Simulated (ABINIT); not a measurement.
# A GW chain in ABINIT: ZnSe (Stilleite), part 2 of 3

Wanted: ground state, empty states, screening and self-energy for ZnSe (Stilleite).

ABINIT 10.8.3; PBE and many-body steps on it, plane waves. Known limits of the many-body steps: not at the basis limit; no spin-orbit coupling; coarse k mesh.

So far. Step 2 (Ground state): The gap is direct, at Γ.

## 3. Bands along the symmetry lines

Level of this step: DFT, PBE, plane waves, norm-conserving pseudopotentials (ABINIT).

The cheap functional maps the bands first; the places of the edges decide which points the dearer methods must see.

run.abi

```
acell 3*1.0 Angstrom
rprim 
  -0.000000000000 2.833800000000 2.833800000000
  2.833800000000 -0.000000000000 2.833800000000
  2.833800000000 2.833800000000 0.000000000000
ntypat 2
znucl 30 34
natom 2
typat 1 2
xred 
  0.000000000000 0.000000000000 0.000000000000
  0.250000000000 0.250000000000 0.250000000000
pp_dirpath "pseudos"
pseudos "Zn.upf, Se.upf"
ecut 48
iscf -2
irdden 1
kptopt 0
nkpt 50
kpt 
  0.00000000 0.00000000 0.00000000
  -0.06250000 -0.06250000 0.00000000
  -0.12500000 -0.12500000 0.00000000
  -0.18750000 -0.18750000 0.00000000
  -0.25000000 -0.25000000 0.00000000
  -0.31250000 -0.31250000 0.00000000
  -0.37500000 -0.37500000 0.00000000
  -0.43750000 -0.43750000 0.00000000
  -0.50000000 -0.50000000 0.00000000
  -0.48437500 -0.48437500 0.03125000
  -0.46875000 -0.46875000 0.06250000
  -0.45312500 -0.45312500 0.09375000
  -0.43750000 -0.43750000 0.12500000
  -0.42187500 -0.42187500 0.15625000
  -0.40625000 -0.40625000 0.18750000
  -0.39062500 -0.39062500 0.21875000
  -0.37500000 -0.37500000 0.25000000
  -0.37500000 0.00000000 0.37500000
  -0.32812500 0.00000000 0.32812500
  -0.28125000 0.00000000 0.28125000
  -0.23437500 0.00000000 0.23437500
  -0.18750000 0.00000000 0.18750000
  -0.14062500 0.00000000 0.14062500
  -0.09375000 0.00000000 0.09375000
  -0.04687500 0.00000000 0.04687500
  0.00000000 0.00000000 0.00000000
  0.00000000 0.00000000 0.06250000
  0.00000000 0.00000000 0.12500000
  0.00000000 0.00000000 0.18750000
  0.00000000 0.00000000 0.25000000
  0.00000000 0.00000000 0.31250000
  0.00000000 0.00000000 0.37500000
  0.00000000 0.00000000 0.43750000
  0.00000000 0.00000000 0.50000000
  -0.06250000 -0.03125000 0.46875000
  -0.12500000 -0.06250000 0.43750000
  -0.18750000 -0.09375000 0.40625000
  -0.25000000 -0.12500000 0.37500000
  -0.31250000 -0.15625000 0.34375000
  -0.37500000 -0.18750000 0.31250000
  -0.43750000 -0.21875000 0.28125000
  -0.50000000 -0.25000000 0.25000000
  -0.50000000 -0.28125000 0.21875000
  -0.50000000 -0.31250000 0.18750000
  -0.50000000 -0.34375000 0.15625000
  -0.50000000 -0.37500000 0.12500000
  -0.50000000 -0.40625000 0.09375000
  -0.50000000 -0.43750000 0.06250000
  -0.50000000 -0.46875000 0.03125000
  -0.50000000 -0.50000000 0.00000000
istwfk *1
nband 29
nbdbuf 2
tolwfr 1e-08
nstep 40
prtwf 0
prtvol 0
indata_prefix "in"
outdata_prefix "out"
tmpdata_prefix "tmp"
```

Started as:

```sh
$ OMP_NUM_THREADS=1 mpirun -n 4 abinit run.abi > log
```

Numbers of over 12 decimals in the logs are rounded to 6 here.

Output:

```text
.Version 10.8.3 of ABINIT. v10.8.2 released Aug 2026.

 Symmetries : space group F-4 3 m (#216); Bravais cF (face-center cubic)
[... echo of the input left out ...]
== DATASET  1 ==================================================================
-   mpi_nproc: 4, omp_nthreads: 1 (-1 if OMP is not activated)

--- !DatasetInfo
iteration_state: {dtset: 1, }
dimensions: {natom: 2, nkpt: 50, mband: 29, nsppol: 1, nspinor: 1, nspden: 1, mpw: 4917, }
cutoff_energies: {ecut:  48.0, pawecutdg:  -1.0, }
electrons: {nelect:   4.40000000E+01, charge:   0.00000000E+00, occopt:   1.00000000E+00, tsmear:   1.00000000E-02, }

 Real(R)+Recip(G) space primitive vectors, cartesian coordinates (Bohr,Bohr^-1):
 R(1)=  0.0000000  5.3551059  5.3551059  G(1)= -0.0933688  0.0933688  0.0933688
 R(2)=  5.3551059  0.0000000  5.3551059  G(2)=  0.0933688 -0.0933688  0.0933688
 R(3)=  5.3551059  5.3551059  0.0000000  G(3)=  0.0933688  0.0933688 -0.0933688
 Unit cell volume ucvol=  3.0713845E+02 bohr^3
 Angles (23,13,12)=  6.00000000E+01  6.00000000E+01  6.00000000E+01 degrees

 getcut: wavevector=  0.0000  0.0000  0.0000  ngfft=  48  48  48
         ecut(hartree)=     48.000   => boxcut(ratio)=   2.03223

--- Pseudopotential description ------------------------------------------------
- Zn Generated using ONCVPSP code by D. R. Hamann
- 30.00000  20.00000  171031                  znucl, zion, pspdat
12 -101130 2 -1 1326                          pspcod,pspxc,lmax,lloc,mmax
     nproj     2     2     2
  pspatm : epsatm=   26.68164218
         --- l  ekb(1:nproj) -->
             0    2.827643   -1.532764
             1   -4.632527   -1.324876
             2   -6.943520   -2.557073
 pspatm: atomic psp has been read  and splines computed

- Se Generated using ONCVPSP code by D. R. Hamann
- 34.00000  24.00000  171031                  znucl, zion, pspdat
12 -101130 2 -1 1214                          pspcod,pspxc,lmax,lloc,mmax
     nproj     2     2     2
  pspatm : epsatm=   25.39064422
         --- l  ekb(1:nproj) -->
[...]
pspatm: atomic psp has been read  and splines computed

--------------------------------------------------------------------------------

================================================================================
 prteigrs : about to open file out_EIG
 Non-SCF case, kpt    1 (  0.00000  0.00000  0.00000), residuals and eigenvalues=
  3.39E-09  2.86E-09  5.98E-09  5.32E-09  7.61E-09  3.02E-09  4.24E-09  7.82E-09
  2.18E-09  3.21E-09  4.14E-09  1.76E-09  4.90E-09  2.39E-09  2.84E-09  9.89E-09
  4.17E-09  7.25E-09  9.91E-09  5.96E-09  3.30E-09  6.12E-09  1.70E-09  3.63E-09
  1.78E-09  6.17E-09  1.29E-09  5.03E-06  2.90E-05
 -7.4629E+00 -5.2385E+00 -5.2385E+00 -5.2385E+00 -4.4496E+00 -2.7650E+00
 -2.7650E+00 -2.7650E+00 -1.5698E+00 -1.5698E+00 -1.5698E+00 -1.5696E+00
 -1.5696E+00 -3.3425E-01 -8.7379E-02 -8.7379E-02 -8.7379E-02 -7.3851E-02
[...]
6.94E-09  5.44E-09  8.45E-09  2.26E-07  1.45E-06
[...]
Non-SCF case, kpt    3 ( -0.12500 -0.12500  0.00000), residuals and eigenvalues=
[...]
Non-SCF case, kpt   49 ( -0.50000 -0.46875  0.03125), residuals and eigenvalues=
[...]
Non-SCF case, kpt   50 ( -0.50000 -0.50000  0.00000), residuals and eigenvalues=
[...]
-1.5696E+00 -2.9542E-01 -8.6236E-02 -7.8086E-02 -7.8086E-02 -7.2078E-02
 -6.7227E-02 -2.1500E-02  7.2844E-02  7.2844E-02  2.6295E-01  2.8045E-01
[...]
--- !ResultsGS
iteration_state: {dtset: 1, }
comment   : Summary of ground state results
lattice_vectors:
- [ -0.0000000,   5.3551059,   5.3551059, ]
- [  5.3551059,  -0.0000000,   5.3551059, ]
- [  5.3551059,   5.3551059,   0.0000000, ]
lattice_lengths: [   7.57326,    7.57326,    7.57326, ]
lattice_angles: [ 60.000,  60.000,  60.000, ] # degrees, (23, 13, 12)
lattice_volume:   3.0713845E+02
convergence: {deltae:  0.000E+00, res2:  0.000E+00, residm:  9.978E-09, diffor:  0.000E+00, }
etotal    :  -5.47356177E+02
entropy   :   0.00000000E+00
fermie    :   1.53041323E-01
cartesian_stress_tensor: null
pressure_GPa: null
xred      :
- [  0.0000E+00,   0.0000E+00,   0.0000E+00, Zn]
- [  2.5000E-01,   2.5000E-01,   2.5000E-01, Se]
cartesian_forces: null
force_length_stats: {min: null, max: null, mean: null, }

 Integrated electronic density in atomic spheres:
 ------------------------------------------------
 Atom  Sphere_radius  Integrated_density
[...]
================================================================================

 ----iterations are completed or convergence reached----

 Mean square residual over all n,k,spin=   48.025E-10; max=  99.776E-10
 reduced coordinates (array xred) for    2 atoms
       0.000000000000      0.000000000000      0.000000000000
       0.250000000000      0.250000000000      0.250000000000

 cartesian coordinates (angstrom) at end:
    1      0.000000     0.000000     0.000000
    2      1.416900     1.416900     1.416900
 length scales=  1.889726125908  1.889726125908  1.889726125908 bohr
              =  1.000000000000  1.000000000000  1.000000000000 angstroms
 prteigrs : about to open file out_EIG
 Eigenvalues (hartree) for nkpt=  50  k points:
 kpt#   1, nband= 29, wtk=  1.00000, kpt=  0.0000  0.0000  0.0000 (reduced coord)
[...]
kpt#   2, nband= 29, wtk=  1.00000, kpt= -0.0625 -0.0625  0.0000 (reduced coord)
[...]
kpt#   3, nband= 29, wtk=  1.00000, kpt= -0.1250 -0.1250  0.0000 (reduced coord)
[...]
kpt#  49, nband= 29, wtk=  1.00000, kpt= -0.5000 -0.4687  0.0313 (reduced coord)
[...]
0.54216    0.55971    0.56900    0.66542    0.68318
 kpt#  50, nband= 29, wtk=  1.00000, kpt= -0.5000 -0.5000  0.0000 (reduced coord)
[...]
-1.56977   -1.56975   -1.56975   -1.56961   -1.56960   -0.29542   -0.08624   -0.07809
  -0.07809   -0.07208   -0.06723   -0.02150    0.07284    0.07284    0.26295    0.28045
   0.54749    0.56671    0.56671    0.66715    0.68505

== END DATASET(S) ==============================================================
================================================================================

 -outvars: echo values of variables after computation  --------
            nband          29
             nkpt          50
          spgroup         216
 [... the other variables as echoed above ...]

 Calculation completed.
```

Run time: 30 s. Hardware: 4 MPI ranks of Arm Neoverse V1, shared host; peak memory 0.37 GiB; 2 min of CPU time.

Numbers from this step:

- gap: 1.288 eV
- k of the valence top: 0, 0, 0
- k of the conduction bottom: 0, 0, 0
- least direct gap: 1.288 eV

The gap is 1.288 eV, as in the run before at this level.

The electronic bands at the labelled points (eV, zero at the top of the highest filled band):

| point | band 19 | band 20 | band 21 | band 22 | band 23 | band 24 | band 25 | band 26 |
| --- | --- | --- | --- | --- | --- | --- | --- | --- |
| Γ | -6.17 | 0.00 | 0.00 | 0.00 | 1.29 | 5.81 | 5.81 | 5.81 |
| halfway | -6.15 | -2.88 | -1.25 | -1.25 | 3.93 | 4.03 | 8.04 | 8.04 |
| X | -5.99 | -4.75 | -2.18 | -2.18 | 2.99 | 3.47 | 10.73 | 11.26 |
| halfway | -5.96 | -4.74 | -2.56 | -2.08 | 3.26 | 4.06 | 9.97 | 10.51 |
| U | -5.91 | -4.71 | -3.08 | -1.79 | 3.59 | 5.60 | 9.05 | 9.28 |
| jump to K | -5.91 | -4.71 | -3.08 | -1.79 | 3.59 | 5.60 | 9.05 | 9.28 |
| halfway | -6.15 | -3.33 | -1.74 | -0.49 | 3.79 | 5.97 | 6.67 | 6.69 |
| Γ | -6.17 | 0.00 | 0.00 | 0.00 | 1.29 | 5.81 | 5.81 | 5.81 |
| halfway | -6.17 | -3.04 | -0.48 | -0.48 | 2.75 | 6.45 | 6.45 | 6.57 |
| L | -6.01 | -5.22 | -0.87 | -0.87 | 2.55 | 6.39 | 6.39 | 8.57 |
| halfway | -5.96 | -4.89 | -2.41 | -1.46 | 4.23 | 5.55 | 7.42 | 8.68 |
| W | -5.87 | -4.68 | -2.76 | -2.66 | 5.49 | 5.56 | 6.97 | 7.72 |
| halfway | -5.93 | -4.72 | -2.48 | -2.43 | 3.88 | 4.29 | 9.22 | 9.31 |
| X | -5.99 | -4.75 | -2.18 | -2.18 | 2.99 | 3.47 | 10.73 | 11.26 |

## 4. Empty states on the mesh, 4×4×4 mesh, 103 bands

The sums over transitions need many empty states on a uniform mesh; this step solves for them.

run.abi

```
acell 3*1.0 Angstrom
rprim 
  -0.000000000000 2.833800000000 2.833800000000
  2.833800000000 -0.000000000000 2.833800000000
  2.833800000000 2.833800000000 0.000000000000
ntypat 2
znucl 30 34
natom 2
typat 1 2
xred 
  0.000000000000 0.000000000000 0.000000000000
  0.250000000000 0.250000000000 0.250000000000
pp_dirpath "pseudos"
pseudos "Zn.upf, Se.upf"
ecut 48
ngkpt 4 4 4
nshiftk 1
shiftk 0 0 0
kptopt 1
chksymbreak 0
iscf -2
irdden 1
istwfk *1
nband 103
nbdbuf 8
tolwfr 1e-09
nstep 60
prtvol 0
indata_prefix "in"
outdata_prefix "out"
tmpdata_prefix "tmp"
```

Output:

```text
.Version 10.8.3 of ABINIT. v10.8.2 released Aug 2026.

 Symmetries : space group F-4 3 m (#216); Bravais cF (face-center cubic)
[... echo of the input left out ...]
== DATASET  1 ==================================================================
-   mpi_nproc: 4, omp_nthreads: 1 (-1 if OMP is not activated)

--- !DatasetInfo
iteration_state: {dtset: 1, }
dimensions: {natom: 2, nkpt: 8, mband: 103, nsppol: 1, nspinor: 1, nspden: 1, mpw: 4910, }
cutoff_energies: {ecut:  48.0, pawecutdg:  -1.0, }
electrons: {nelect:   4.40000000E+01, charge:   0.00000000E+00, occopt:   1.00000000E+00, tsmear:   1.00000000E-02, }

 Real(R)+Recip(G) space primitive vectors, cartesian coordinates (Bohr,Bohr^-1):
 R(1)=  0.0000000  5.3551059  5.3551059  G(1)= -0.0933688  0.0933688  0.0933688
 R(2)=  5.3551059  0.0000000  5.3551059  G(2)=  0.0933688 -0.0933688  0.0933688
 R(3)=  5.3551059  5.3551059  0.0000000  G(3)=  0.0933688  0.0933688 -0.0933688
 Unit cell volume ucvol=  3.0713845E+02 bohr^3
 Angles (23,13,12)=  6.00000000E+01  6.00000000E+01  6.00000000E+01 degrees

 getcut: wavevector=  0.0000  0.0000  0.0000  ngfft=  48  48  48
         ecut(hartree)=     48.000   => boxcut(ratio)=   2.03223

--- Pseudopotential description ------------------------------------------------
- Zn Generated using ONCVPSP code by D. R. Hamann
- 30.00000  20.00000  171031                  znucl, zion, pspdat
12 -101130 2 -1 1326                          pspcod,pspxc,lmax,lloc,mmax
     nproj     2     2     2
  pspatm : epsatm=   26.68164218
         --- l  ekb(1:nproj) -->
             0    2.827643   -1.532764
             1   -4.632527   -1.324876
             2   -6.943520   -2.557073
 pspatm: atomic psp has been read  and splines computed

- Se Generated using ONCVPSP code by D. R. Hamann
- 34.00000  24.00000  171031                  znucl, zion, pspdat
12 -101130 2 -1 1214                          pspcod,pspxc,lmax,lloc,mmax
     nproj     2     2     2
  pspatm : epsatm=   25.39064422
         --- l  ekb(1:nproj) -->
[...]
pspatm: atomic psp has been read  and splines computed

--------------------------------------------------------------------------------

================================================================================
 prteigrs : about to open file out_EIG
 Non-SCF case, kpt    1 (  0.00000  0.00000  0.00000), residuals and eigenvalues=
  2.10E-10  7.49E-11  1.18E-10  9.64E-11  4.72E-10  2.93E-10  2.22E-10  2.43E-10
  5.24E-10  8.01E-10  5.68E-10  5.87E-10  2.05E-10  8.39E-10  2.72E-10  6.70E-10
  6.10E-10  8.37E-10  7.34E-10  1.65E-10  2.78E-10  6.75E-10  4.01E-10  1.86E-10
[...]
1.03E-09  7.02E-09  2.99E-08  1.23E-07  1.22E-06  4.60E-06  7.28E-05
 -7.4629E+00 -5.2385E+00 -5.2385E+00 -5.2385E+00 -4.4496E+00 -2.7650E+00
 -2.7650E+00 -2.7650E+00 -1.5698E+00 -1.5698E+00 -1.5698E+00 -1.5696E+00
 -1.5696E+00 -3.3425E-01 -8.7379E-02 -8.7379E-02 -8.7379E-02 -7.3851E-02
[...]
2.9262E+00  2.9816E+00  2.9816E+00  2.9816E+00  2.9994E+00  2.9994E+00
  2.9994E+00  3.0375E+00  3.0801E+00  3.0801E+00  3.0801E+00  3.1163E+00
  3.1164E+00
 prteigrs : prtvol=0 or 1, do not print more k-points.

--- !ResultsGS
iteration_state: {dtset: 1, }
comment   : Summary of ground state results
lattice_vectors:
- [ -0.0000000,   5.3551059,   5.3551059, ]
- [  5.3551059,  -0.0000000,   5.3551059, ]
- [  5.3551059,   5.3551059,   0.0000000, ]
lattice_lengths: [   7.57326,    7.57326,    7.57326, ]
lattice_angles: [ 60.000,  60.000,  60.000, ] # degrees, (23, 13, 12)
lattice_volume:   3.0713845E+02
convergence: {deltae:  0.000E+00, res2:  0.000E+00, residm:  9.953E-10, diffor:  0.000E+00, }
etotal    :  -5.47356177E+02
entropy   :   0.00000000E+00
fermie    :   1.53041323E-01
cartesian_stress_tensor: null
pressure_GPa: null
xred      :
- [  0.0000E+00,   0.0000E+00,   0.0000E+00, Zn]
- [  2.5000E-01,   2.5000E-01,   2.5000E-01, Se]
cartesian_forces: null
force_length_stats: {min: null, max: null, mean: null, }

 Integrated electronic density in atomic spheres:
 ------------------------------------------------
 Atom  Sphere_radius  Integrated_density
[...]
================================================================================

 ----iterations are completed or convergence reached----

 Mean square residual over all n,k,spin=   40.607E-11; max=  99.529E-11
 reduced coordinates (array xred) for    2 atoms
       0.000000000000      0.000000000000      0.000000000000
       0.250000000000      0.250000000000      0.250000000000

 cartesian coordinates (angstrom) at end:
    1      0.000000     0.000000     0.000000
    2      1.416900     1.416900     1.416900
 length scales=  1.889726125908  1.889726125908  1.889726125908 bohr
              =  1.000000000000  1.000000000000  1.000000000000 angstroms
 prteigrs : about to open file out_EIG
 Eigenvalues (hartree) for nkpt=   8  k points:
 kpt#   1, nband=103, wtk=  0.01563, kpt=  0.0000  0.0000  0.0000 (reduced coord)
[...]
2.59708    2.59708    2.65854    2.71552    2.71552    2.71552    2.86759    2.86760
   2.86760    2.92621    2.92621    2.98156    2.98156    2.98156    2.99937    2.99937
   2.99937    3.03752    3.08015    3.08015    3.08015    3.11634    3.11643
 prteigrs : prtvol=0 or 1, do not print more k-points.

== END DATASET(S) ==============================================================
================================================================================

 -outvars: echo values of variables after computation  --------
            nband         103
             nkpt           8
          spgroup         216
 [... the other variables as echoed above ...]

 Calculation completed.
```

Wall time 29 s (4 MPI ranks); peak memory 0.35 GiB; 1.9 min of CPU time.

Numbers from this step:

```yaml
gap: 1.288 eV
k_of_the_valence_top: 0, 0, 0
k_of_the_conduction_bottom: 0, 0, 0
least_direct_gap: 1.288 eV
k_points_computed: 8
lowest_point_of_the_top_converged_band_above_the_valence_top: 72.0152 eV
```

On this mesh the gap is 1.288 eV.

## 5. Screening, 4×4×4 mesh, 95 bands, screening to 136.1 eV

The RPA dielectric matrix is built and inverted for each q.

This step: RPA screening on PBE, plane waves, norm-conserving pseudopotentials.

Changes to run.abi since step 4:

```diff
@@ -20,10 +20,11 @@
 chksymbreak 0
-iscf -2
-irdden 1
 istwfk *1
-nband 103
-nbdbuf 8
-tolwfr 1e-09
-nstep 60
-prtvol 0
+occopt 1
+irdwfk 1
+optdriver 3
+nband 95
+ecuteps 5
+inclvkb 2
+awtr 1
+symchi 1
 indata_prefix "in"
```

Output:

```text
.Version 10.8.3 of ABINIT. v10.8.2 released Aug 2026.

 Symmetries : space group F-4 3 m (#216); Bravais cF (face-center cubic)
[... echo of the input left out ...]
== DATASET  1 ==================================================================
-   mpi_nproc: 4, omp_nthreads: 1 (-1 if OMP is not activated)

--- !DatasetInfo
iteration_state: {dtset: 1, }
dimensions: {natom: 2, nkpt: 8, mband: 95, nsppol: 1, nspinor: 1, nspden: 1, mpw: 4910, }
cutoff_energies: {ecut:  48.0, pawecutdg:  -1.0, }
electrons: {nelect:   4.40000000E+01, charge:   0.00000000E+00, occopt:   1.00000000E+00, tsmear:   1.00000000E-02, }

 SCREENING: Calculation of the susceptibility and dielectric matrices

 Based on a program developped by R.W. Godby, V. Olevano, G. Onida, and L. Reining.
 Incorporated in ABINIT by V. Olevano, G.-M. Rignanese, and M. Torrent.
.Using double precision arithmetic ; gwpc =  8

[... cell and pseudopotentials left out ...]
--------------------------------------------------------------------------------

 ==== K-mesh for the wavefunctions ====
 Number of points in the irreducible wedge :     8
[... list of points left out ...]
 Together with 24 symmetry operations and time-reversal symmetry
 yields    64 points in the full Brillouin Zone.

 ==== Q-mesh for the screening function ====
 Number of points in the irreducible wedge :     8
[... list of points left out ...]
 Together with 24 symmetry operations and time-reversal symmetry
 yields    64 points in the full Brillouin Zone.

 setmesh: FFT mesh size selected  =    32x   32x   32
          total number of points  =        32768

 vcoul_init : cutoff-mode = AUXILIARY_FUNCTION
 q-points for optical limit:   1
     1)      0.000010    0.000020    0.000030

- screening: taking advantage of time-reversal symmetry
- Maximum band index for partially occupied states nbvw = 22
- Remaining bands to be divided among processors   nbcw = 73
- Number of bands treated by each node ~18

 Number of electrons calculated from density =   44.0000; Expected =   44.0000
 average of density, n =  0.143258
 r_s =    1.1856
 omega_plasma =   36.5103 [eV]

 calculating chi0 at frequencies [eV] :
  1    0.000000E+00    0.000000E+00
  2    0.000000E+00    3.651025E+01

--------------------------------------------------------------------------------
  q-point number  1        q = ( 0.000000, 0.000000, 0.000000) [r.l.u.]
--------------------------------------------------------------------------------
[... chi0 elements left out ...]
 For q-point:  0.000010 0.000020 0.000030
  dielectric constant =  13.5073
  dielectric constant without local fields =  14.4639

  Average fulfillment of the sum rule on Im[epsilon] for q-point    1 :     31.25  [%]
[... wings left out ...]
  q-point number  2        q = ( 0.250000, 0.000000, 0.000000) [r.l.u.]
--------------------------------------------------------------------------------
[... chi0 elements left out ...]
  Average fulfillment of the sum rule on Im[epsilon] for q-point    2 :     37.53  [%]

 [... 6 further q-points ...]
```

The job ended after 41 s (4 MPI ranks; peak memory 1.1 GiB).

This step gave:

```yaml
eps_infinity_with_local_fields_on_this_mesh_along_the_program_s_q_direction: 13.51
the_same_without_local_fields: 14.46
plasma_frequency: 36.51 eV
plane_waves_in_the_screening_matrix: 169
```

Local fields lower ε∞ by 7 %. On a Γ-centred mesh this coarse the value itself is usually too large, while a short band sum pulls it down.

(Continued in part 3 of 3.)

[Paths, hosts, dates, memory and timing lines, banners, echoed tables and standing remarks are left out of the program output.]

[Logs are printed without paths, hosts, clocks, repeated set-up lines and the standing remarks that a program may print on its own settings, such as how far it seeks lower states.]

[Runs of the session that timed out or met a known fault of the program may be left out.]

[Hosts, paths, dates, database ids (printed as entryN), source tags and the programs' standing remarks are cut or masked in the printed files.]

[G0W0 gaps are taken among the corrected bands and points alone; a level outside them can change the order at an edge.]

[Where the unnamed code stands beside ABINIT at settings called matched, ABINIT's density can come from a denser mesh and the files from another edition; pairs whose starting gaps differed by over 0.03 eV were left out, so agreement reads better than it is.]
